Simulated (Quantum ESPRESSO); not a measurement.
## Angle-resolved view of the (001) face of In (6-atom slab)

Wanted: the bands by layer, the work function or ionisation potential, and valence spectra of the (001) face of In (6-atom slab). Spin–orbit coupling is left out of the bands unless a step names it.

Main program and level: Quantum ESPRESSO 7.5; DFT, PBEsol, plane waves, ultrasoft GBRV pseudopotentials, scalar-relativistic.

### Step 1. The structure

Symmetry: I4/mmm, No. 139, tetragonal system. Conventional cell: a = 3.251 Å, b = 3.251 Å, c = 4.947 Å, α = 90.00°, β = 90.00°, γ = 90.00°. In has 12 In at 3.25 to 3.38 Å nearest.

### Step 2. The crystal that the slab is cut from

The crystal itself, as given and without relaxation, is the reference for what the surface changes.

Contents of scf.in:

```
&control
  calculation = 'scf'
  prefix = 'pes'
  outdir = './tmp'
  pseudo_dir = './pp'
  tprnfor = .true.
  tstress = .true.
/
&system
  ibrav = 0
  nat = 1
  ntyp = 1
  ecutwfc = 40.0
  ecutrho = 200.0
  occupations = 'smearing'
  nbnd = 11
  smearing = 'fd'
  degauss = 0.00367
/
&electrons
  conv_thr = 6e-09
  mixing_beta = 0.5
  electron_maxstep = 120
/
ATOMIC_SPECIES
In 114.8180 in_pbesol_v1.4.uspp.F.UPF
CELL_PARAMETERS angstrom
 -1.625470000 1.625470000 2.473700000
 1.625470000 -1.625470000 2.473700000
 1.625470000 1.625470000 -2.473700000
ATOMIC_POSITIONS crystal
In 0.000000000 0.000000000 0.000000000
K_POINTS automatic
10 10 10 0 0 0
```

Command:

```sh
> OMP_NUM_THREADS=1 mpirun -n 4 pw.x -nk 4 -in scf.in > scf.out
```

The log of the run:

```text
Program PWSCF v.7.5 starts

     This program is part of the open-source Quantum ESPRESSO suite
     for quantum simulation of materials; please cite
         "P. Giannozzi et al., J. Phys.:Condens. Matter 21 395502 (2009);
         "P. Giannozzi et al., J. Phys.:Condens. Matter 29 465901 (2017);
         "P. Giannozzi et al., J. Chem. Phys. 152 154105 (2020);
          URL
     in publications or presentations arising from this work. More details at

     Parallel version (MPI & OpenMP), running on       4 processor cores
     Number of MPI processes:                 4
     Threads/MPI process:                     1

     MPI processes distributed on     1 nodes
     12596 MiB available memory on the printing compute node when the environment starts

     Current dimensions of program PWSCF are:
     Max number of different atomic species (ntypx) = 10
     Max number of k-points (npk) =  40000
     Max angular momentum in pseudopotentials (lmaxx) =  4
     Message from routine setup:
     using ibrav=0 with symmetry is DISCOURAGED, use correct ibrav instead

     K-points division:     npool     =       4
     Subspace diagonalization in iterative solution of the eigenvalue problem:
     a serial algorithm will be used

     G-vector sticks info
     --------------------
     sticks:   dense  smooth     PW     G-vecs:    dense   smooth      PW
     Sum         651     511    197                 8449     6059    1475

     Using Slab Decomposition

     bravais-lattice index     =            0
     lattice parameter (alat)  =       6.3814  a.u.
     unit-cell volume          =     176.4256 (a.u.)^3
     number of atoms/cell      =            1
     number of atomic types    =            1
     number of electrons       =        13.00
     number of Kohn-Sham states=           11
     kinetic-energy cutoff     =      40.0000  Ry
     charge density cutoff     =     200.0000  Ry
     scf convergence threshold =      6.0E-09
     mixing beta               =       0.5000
     number of iterations used =            8  plain     mixing
     Exchange-correlation= SLA  PW   PSX  PSC
                           (   1   4  10   8   0   0   0)

     celldm(1)=   6.381428  celldm(2)=   0.000000  celldm(3)=   0.000000
     celldm(4)=   0.000000  celldm(5)=   0.000000  celldm(6)=   0.000000

     crystal axes: (cart. coord. in units of alat)
               a(1) = (  -0.481349   0.481349   0.732534 )
               a(2) = (   0.481349  -0.481349   0.732534 )
               a(3) = (   0.481349   0.481349  -0.732534 )

     reciprocal axes: (cart. coord. in units 2 pi/alat)
               b(1) = (  0.000000  1.038748  0.682562 )
               b(2) = (  1.038748  0.000000  0.682562 )
               b(3) = (  1.038748  1.038748  0.000000 )

     PseudoPot. # 1 for In read from file:
     ./pp/in_pbesol_v1.4.uspp.F.UPF
     Pseudo is Ultrasoft + core correction, Zval = 13.0
     Generated by new atomic code, or converted to UPF format
     Using radial grid of  889 points,  6 beta functions with:
                l(1) =   0
                l(2) =   0
                l(3) =   1
                l(4) =   1
                l(5) =   2
                l(6) =   2
     Q(r) pseudized with  6 coefficients,  rinner =    1.400   1.400   1.400
                                                       1.400   1.400

     atomic species   valence    mass     pseudopotential
     In               13.00   114.81800     In( 1.00)

     16 Sym. Ops., with inversion, found

   Cartesian axes

     site n.     atom                  positions (alat units)
         1        In     tau(   1) = (   0.0000000   0.0000000   0.0000000  )

     number of k points=   102  Fermi-Dirac smearing, width (Ry)=  0.0037

     Number of k-points >= 100: set verbosity='high' to print them.

     Dense  grid:     8449 G-vectors     FFT dimensions: (  30,  30,  30)

     Smooth grid:     6059 G-vectors     FFT dimensions: (  25,  25,  25)

     Estimated max dynamical RAM per process >      16.63 MB

     Estimated total dynamical RAM >      60.35 MB

     Initial potential from superposition of free atoms

     starting charge      11.5000, renormalised to      13.0000
     Starting wfcs are    9 randomized atomic wfcs +    2 random wfcs

     total cpu time spent up to now is        0.4 secs

     per-process dynamical memory:    15.0 Mb

     Self-consistent Calculation

     iteration #  1     ecut=    40.00 Ry     beta= 0.50
     Davidson diagonalization with overlap
     ethr =  1.00E-02,  avg # of iterations =  5.3

     total cpu time spent up to now is        0.6 secs

     total energy              =    -131.73164447 Ry
     estimated scf accuracy    <       4.31306070 Ry

     iteration #  2     ecut=    40.00 Ry     beta= 0.50
     Davidson diagonalization with overlap
     ethr =  1.00E-02,  avg # of iterations =  2.0

     total cpu time spent up to now is        0.8 secs

     total energy              =    -133.15330949 Ry
     estimated scf accuracy    <       0.23170915 Ry

     iteration #  3     ecut=    40.00 Ry     beta= 0.50
     Davidson diagonalization with overlap
     ethr =  1.78E-03,  avg # of iterations =  2.0

     total cpu time spent up to now is        0.9 secs

     total energy              =    -133.18189632 Ry
     estimated scf accuracy    <       0.00912512 Ry

     iteration #  4     ecut=    40.00 Ry     beta= 0.50
     Davidson diagonalization with overlap
     ethr =  7.02E-05,  avg # of iterations =  2.7

     total cpu time spent up to now is        1.0 secs

     total energy              =    -133.18405277 Ry
     estimated scf accuracy    <       0.00132971 Ry

     iteration #  5     ecut=    40.00 Ry     beta= 0.50
     Davidson diagonalization with overlap
     ethr =  1.02E-05,  avg # of iterations =  4.4

     total cpu time spent up to now is        1.2 secs

     total energy              =    -133.18439948 Ry
     estimated scf accuracy    <       0.00000346 Ry

     iteration #  6     ecut=    40.00 Ry     beta= 0.50
     Davidson diagonalization with overlap
     c_bands:  1 eigenvalues not converged
     ethr =  2.66E-08,  avg # of iterations =  4.1

     total cpu time spent up to now is        1.3 secs

     total energy              =    -133.18440286 Ry
     estimated scf accuracy    <       0.00000074 Ry

     iteration #  7     ecut=    40.00 Ry     beta= 0.50
     Davidson diagonalization with overlap
     ethr =  5.70E-09,  avg # of iterations =  2.0

     total cpu time spent up to now is        1.4 secs

     total energy              =    -133.18440307 Ry
     estimated scf accuracy    <       0.00000008 Ry

     iteration #  8     ecut=    40.00 Ry     beta= 0.50
     Davidson diagonalization with overlap
     ethr =  6.19E-10,  avg # of iterations =  2.0

     total cpu time spent up to now is        1.6 secs

     End of self-consistent calculation

     Number of k-points >= 100: set verbosity='high' to print the bands.

     the Fermi energy is    10.0553 ev

!    total energy              =    -133.18440309 Ry
     estimated scf accuracy    <          3.2E-09 Ry
     smearing contrib. (-TS)   =      -0.00024646 Ry
     internal energy E=F+TS    =    -133.18415663 Ry

     The total energy is F=E-TS. E is the sum of the following terms:
     one-electron contribution =     -39.38554825 Ry
     hartree contribution      =      30.59352403 Ry
     xc contribution           =     -37.37215208 Ry
     ewald contribution        =     -87.01998034 Ry

     convergence has been achieved in   8 iterations

     Forces acting on atoms (cartesian axes, Ry/au):

     atom    1 type  1   force =     0.00000000    0.00000000    0.00000000

     Total force =     0.000000     Total SCF correction =     0.000000

     Computing stress (Cartesian axis) and pressure

          total   stress  (Ry/bohr**3)                   (kbar)     P=      -21.37
  -0.00008357  -0.00000000  -0.00000000          -12.29       -0.00       -0.00
  -0.00000000  -0.00008357  -0.00000000           -0.00      -12.29       -0.00
   0.00000000   0.00000000  -0.00026867            0.00        0.00      -39.52

     XML data file, charge density, pseudopotentials, collected wavefunctions

     Called by init_run:

     Called by electrons:

     Called by c_bands:

     Called by *egterg:

     Called by h_psi:
                                        0.00s GPU  (     872 calls)

     General routines

     Parallel routines

=------------------------------------------------------------------------------=
   JOB DONE.
=------------------------------------------------------------------------------=
```

Elapsed: 2.3 s, on 4 MPI ranks of AMD EPYC 9R45, shared host.

Numbers from this step:

| Property | Result |
| --- | --- |
| free energy | -1812.0661 eV |
| Fermi energy | 10.06 eV |
| pressure | -2.137 GPa |

The run ends at a pressure of -2.14 GPa.

[end of part 1 of 6]

[Logs are printed without paths, hosts, clocks, repeated set-up lines and the standing remarks that a program may print on its own settings, such as how far it seeks lower states.]

[Hosts, paths, dates, database ids (printed as entryN), source tags and the programs' standing remarks are cut or masked in the printed files.]

[Maps of the electrostatic potential energy from the unnamed code leave out the sawtooth potential of an applied field or a dipole correction, so their vacuum need not be flat; work functions include it.]
